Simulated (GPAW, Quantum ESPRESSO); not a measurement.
# SnP (Fm-3m): the Sn K absorption edge, part 3 of 4

Aim: the Sn K edge of SnP (Fm-3m) by two routes, a Lanczos recursion (XSpectra) and a sum over empty bands (GPAW), to see which features are robust.

Quantum ESPRESSO 7.5 and GPAW 26.7.0; core-hole supercells, plane-wave PAW LDA.

So far. Step 7 (Spectrum with XCH, Sn atom 1 (Quantum ESPRESSO)): Main maxima below 30 eV (height): 5.4 eV (1.10).  Step 8 (The field without a hole (GPAW)): The mesh shows no gap, so the system is treated as a metal and the core electron is put at the Fermi level (neutral cell).

### Step 9. Spectrum without a core hole, Sn atom 1 (GPAW)

Level of this step: X-ray absorption from dipole matrix elements to empty bands, plane-wave PAW LDA (GPAW).

This cheap baseline ignores the attraction of the hole: it shows the absorber's empty states as they are in the ground state. The data set with a hole of occupation 0 only carries the core orbital.

File xas.py:

```python
import numpy as np
from ase import Atoms
from ase.parallel import parprint, paropen
from gpaw import GPAW, PW, FermiDirac, Mixer, MixerDif, setup_paths
from gpaw.test import gen
setup_paths.insert(0, '.')
gen('Sn', name='nch1s', xcname='LDA', corehole=(1, 0, 0), write_xml=True)
from gpaw.mpi import world
world.barrier()

atoms = Atoms('SnP',
    cell=[[0, 2.77933635, 2.77933635],
     [2.77933635, 0, 2.77933635],
     [2.77933635, 2.77933635, 0]],
    scaled_positions=[[0.5, 0.5, 0.5],
     [0, 0, 0]],
    pbc=True)
atoms.calc = calc = GPAW(legacy_gpaw=True, mode=PW(500, force_complex_dtype=True), xc='LDA', setups={0: 'nch1s'},
    kpts={'size': (11, 11, 11), 'gamma': True}, occupations=FermiDirac(0.1),
    charge=0, mixer=Mixer(0.1, 5, 50), maxiter=150,
    convergence={'density': 0.0001, 'eigenstates': 1e-6}, txt='scf.txt')
energy = atoms.get_potential_energy() + calc.get_reference_energy()
ef = calc.get_fermi_level()
out = dict(energy=energy, fermi=ef, forces=atoms.get_forces().tolist())
parprint(f'all-electron energy {energy:.4f} eV, Fermi level {ef:.4f} eV')
ev = np.array([[calc.get_eigenvalues(k, s) for k in range(len(calc.get_ibz_k_points()))] for s in range(calc.get_number_of_spins())])
out['homo'], out['lumo'], out['counts'] = ev[ev < ef].max(), ev[ev > ef].min(), sorted(set((ev < ef).sum((0, 2)).tolist()))
out['filled'] = (ev[:, 0] < ef).sum(1).tolist()

from ase.units import Ha
from gpaw.xas import dipole_matrix_elements
nb = int(calc.get_number_of_electrons() / 2) + 29
top = nb
nscf = calc.fixed_density(kpts={'size': (10, 10, 10), 'gamma': True},
    convergence={'eigenstates': 1.0}, txt='nscf.txt')
nscf.diagonalize_full_hamiltonian(nbands=nb)
cell = atoms.cell.array
ops = [cell.T @ U.T @ np.linalg.inv(cell.T) for U in nscf.wfs.kd.symmetry.op_scc]
E = np.arange(-25, 34, 0.1)
fwhm = np.interp(E, [4, 25], [8.49, 8.49])
Y, X, zero, highest = 0, 0, 1e9, 1e9
for spin in range(nscf.get_number_of_spins()):
    wfs = nscf.wfs
    mine = wfs.bd.get_slice()  # this rank's bands
    A = dipole_matrix_elements(wfs.setups[0])
    eps = np.zeros((wfs.kd.nibzkpts, nb))
    d = np.zeros((3, A.shape[1], wfs.kd.nibzkpts, nb), complex)
    for kpt in wfs.kpt_u:
        if kpt.s == spin and 0 in kpt.P_ani:
            eps[kpt.k, mine] = kpt.eps_n * Ha
            d[:, :, kpt.k, mine] = (kpt.weight * wfs.nspins / 2) ** 0.5 * np.inner(A, kpt.P_ani[0])
    world.sum(eps)
    world.sum(d)
    T = np.einsum('amkn,bmkn->abkn', d, d.conj()).real
    T = sum(np.einsum('ai,ijkn,bj->abkn', R, T, R) for R in ops) / len(ops)
    empty = eps > ef
    zero, highest = min(zero, eps[empty].min()), min(highest, eps[:, top - 1].min())
    lines = [(eps, T, empty)] if spin == 0 else lines + [(eps, T, empty)]
for eps, T, empty in lines:
    f = np.einsum('aakn->akn', T).reshape(3, -1)
    x = eps.ravel() - zero
    w = np.interp(x, E, fwhm) / 2.35482
    g = np.exp(-0.5 * ((E[:, None] - x) / w) ** 2) / (w * (2 * np.pi) ** 0.5)
    Y = Y + (f * empty.ravel()) @ g.T
    X = X + (f * ~empty.ravel()) @ g.T
out.update(E=E.round(2).tolist(), xas=Y.tolist(), xes=X.tolist(), zero=zero, valid=highest - zero, nk=len(eps), nb=nb)
for i in range(0, len(E), 10):
    parprint(f'{E[i]:7.2f}', *(f'{v:10.3e}' for v in Y[:, i]))
import json
with paropen('out.json', 'w') as f:
    json.dump(out, f)
```

Started as:

```
> OMP_NUM_THREADS=1 mpirun -n 4 gpaw python xas.py
```

Numbers of over 12 decimals in the logs are rounded to 6 here.

Output:

```text
Input parameters:
  convergence: {density: 0.0001,
                eigenstates: 1e-06}
  kpts: {gamma: True,
         size: (11, 11, 11)}
  maxiter: 150
  mixer: {backend: pulay,
          beta: 0.1,
          method: separate,
          nmaxold: 5,
          weight: 50}
  mode: {ecut: 500.0,
         force_complex_dtype: True,
         name: pw}
  occupations: {fixmagmom: False,
                name: fermi-dirac,
[...]
*d    :     0.047837
--------------------------------

Diagonalizing with gridspacing h=0.050

state   all-electron     PAW
-------------------------------
5s:      -0.396843    -0.397377
5p:      -0.142200    -0.142842
4d:      -0.952163    -0.953074
*f:                    0.066259
-------------------------------
all-electron energy -177149.0355 eV, Fermi level 7.2915 eV
[...]
32.00  1.287e-08  1.287e-08  1.287e-08
  33.00  1.174e-08  1.174e-08  1.174e-08
[key lines of the parts left out:]
Converged after 9 iterations.
Dipole moment: (-0.000000, -0.000000, -0.000000) |e|*Ang
Free energy:    -10.852296
Fermi level: 7.29150
```

The Sn K spectrum, Sn atom 1, no core hole (energy from the lowest empty level; intensity scaled to a mean of 1 over the first 20 eV):

```tsv
E (eV)	intensity
-2.0	0.35
-1.0	0.48
0.0	0.63
1.0	0.79
2.0	0.94
3.0	1.06
4.0	1.16
5.0	1.21
6.0	1.23
7.0	1.22
8.0	1.19
9.0	1.13
10.0	1.08
11.0	1.02
12.0	0.97
13.0	0.94
14.0	0.91
15.0	0.90
16.0	0.89
17.0	0.88
18.0	0.86
19.0	0.83
20.0	0.80
21.0	0.77
22.0	0.74
23.0	0.72
24.0	0.71
25.0	0.71
26.0	0.73
27.0	0.75
28.0	0.76
29.0	0.77
30.0	0.75
31.0	0.73
```

Main maxima below 27 eV (height): 6.2 eV (1.23). 

The same matrix elements for filled bands give the Sn K emission of Sn atom 1 (ground-state approximation; energy from the lowest empty level, largest value 1):

```tsv
E (eV)	emission
-24.00	0.00
-23.25	0.00
-22.50	0.00
-21.75	0.00
-21.00	0.00
-20.25	0.00
-19.50	0.00
-18.75	0.01
-18.00	0.01
-17.25	0.02
-16.50	0.03
-15.75	0.04
-15.00	0.05
-14.25	0.07
-13.50	0.09
-12.75	0.11
-12.00	0.15
-11.25	0.19
-10.50	0.24
-9.75	0.30
-9.00	0.38
-8.25	0.47
-7.50	0.56
-6.75	0.67
-6.00	0.77
-5.25	0.86
-4.50	0.94
-3.75	0.98
-3.00	1.00
-2.25	0.98
-1.50	0.93
-0.75	0.85
0.00	0.75
0.75	0.63
1.50	0.52
2.25	0.41
3.00	0.31
```

Emission maxima: -3.0 eV (1.00).

### Step 10. Supercell without a hole, the energy reference (GPAW)

Total energies of two programs can't be mixed, so the cell and mesh of GPAW's hole run get a reference energy of their own.

File scf.py:

```python
import numpy as np
from ase import Atoms
from ase.parallel import parprint, paropen
from gpaw import GPAW, PW, FermiDirac, Mixer, MixerDif, setup_paths
from gpaw.test import gen
setup_paths.insert(0, '.')
gen('Sn', name='nch1s', xcname='LDA', corehole=(1, 0, 0), write_xml=True)
from gpaw.mpi import world
world.barrier()

atoms = Atoms('Sn4P4',
    cell=[[0, 0, 5.55867269],
     [5.55867269, 0, 0],
     [0, 5.55867269, 0]],
    scaled_positions=[[0.5, 0.5, 0.5],
     [0.5, 0, 0],
     [0, 0, 0.5],
     [0, 0.5, 0],
     [0, 0, 0],
     [0, 0.5, 0.5],
     [0.5, 0.5, 0],
     [0.5, 0, 0.5]],
    pbc=True)
atoms.calc = calc = GPAW(legacy_gpaw=True, mode=PW(500, force_complex_dtype=True), xc='LDA', setups={0: 'nch1s'},
    kpts={'size': (5, 5, 5), 'gamma': True}, occupations=FermiDirac(0.1),
    charge=0, mixer=Mixer(0.1, 5, 50), maxiter=150,
    convergence={'density': 0.0001, 'eigenstates': 1e-6}, txt='scf.txt')
energy = atoms.get_potential_energy() + calc.get_reference_energy()
ef = calc.get_fermi_level()
out = dict(energy=energy, fermi=ef, forces=atoms.get_forces().tolist())
parprint(f'all-electron energy {energy:.4f} eV, Fermi level {ef:.4f} eV')
ev = np.array([[calc.get_eigenvalues(k, s) for k in range(len(calc.get_ibz_k_points()))] for s in range(calc.get_number_of_spins())])
out['homo'], out['lumo'], out['counts'] = ev[ev < ef].max(), ev[ev > ef].min(), sorted(set((ev < ef).sum((0, 2)).tolist()))
out['filled'] = (ev[:, 0] < ef).sum(1).tolist()
import json
with paropen('out.json', 'w') as f:
    json.dump(out, f)
```

Started as:

```
> OMP_NUM_THREADS=1 mpirun -n 4 gpaw python scf.py
```

Output:

```text
Input parameters:
  convergence: {density: 0.0001,
                eigenstates: 1e-06}
  kpts: {gamma: True,
         size: (5, 5, 5)}
  maxiter: 150
  mixer: {backend: pulay,
          beta: 0.1,
          method: separate,
          nmaxold: 5,
          weight: 50}
  mode: {ecut: 500.0,
         force_complex_dtype: True,
         name: pw}
  occupations: {fixmagmom: False,
                name: fermi-dirac,
[...]
*s    :     0.603157
5p(2) :    -0.142200     1.024228
*p    :     0.857800
4d(10):    -0.952163     0.215312
*d    :     0.047837
--------------------------------

Diagonalizing with gridspacing h=0.050

state   all-electron     PAW
-------------------------------
5s:      -0.396843    -0.397377
5p:      -0.142200    -0.142842
4d:      -0.952163    -0.953074
*f:                    0.066259
-------------------------------
all-electron energy -708596.0090 eV, Fermi level 7.2884 eV
[key lines of the parts left out:]
Converged after 9 iterations.
Dipole moment: (-0.000000, -0.000000, -0.000000) |e|*Ang
Free energy:    -43.289406
Fermi level: 7.28843
```

Reference energy: -708596.009 eV with the cores included.

[end of part 3 of 4]

[Banner, clock and machine lines of the logs are left out without a mark of their own.]

[Logs are printed without paths, hosts, clocks, repeated set-up lines and the standing remarks that a program may print on its own settings, such as how far it seeks lower states.]

[Hosts, paths, dates, database ids (printed as entryN), source tags and the programs' standing remarks are cut or masked in the printed files.]

[Lists of maxima count a maximum above −3 eV only where it reaches 4 % of the highest in the window and stands out from its surroundings by 2 % of it (1.5 % where it reaches 55 %); shoulders and weaker maxima are passed over, and of the rest the first, up to two pre-edge ones and the few strongest are named.]
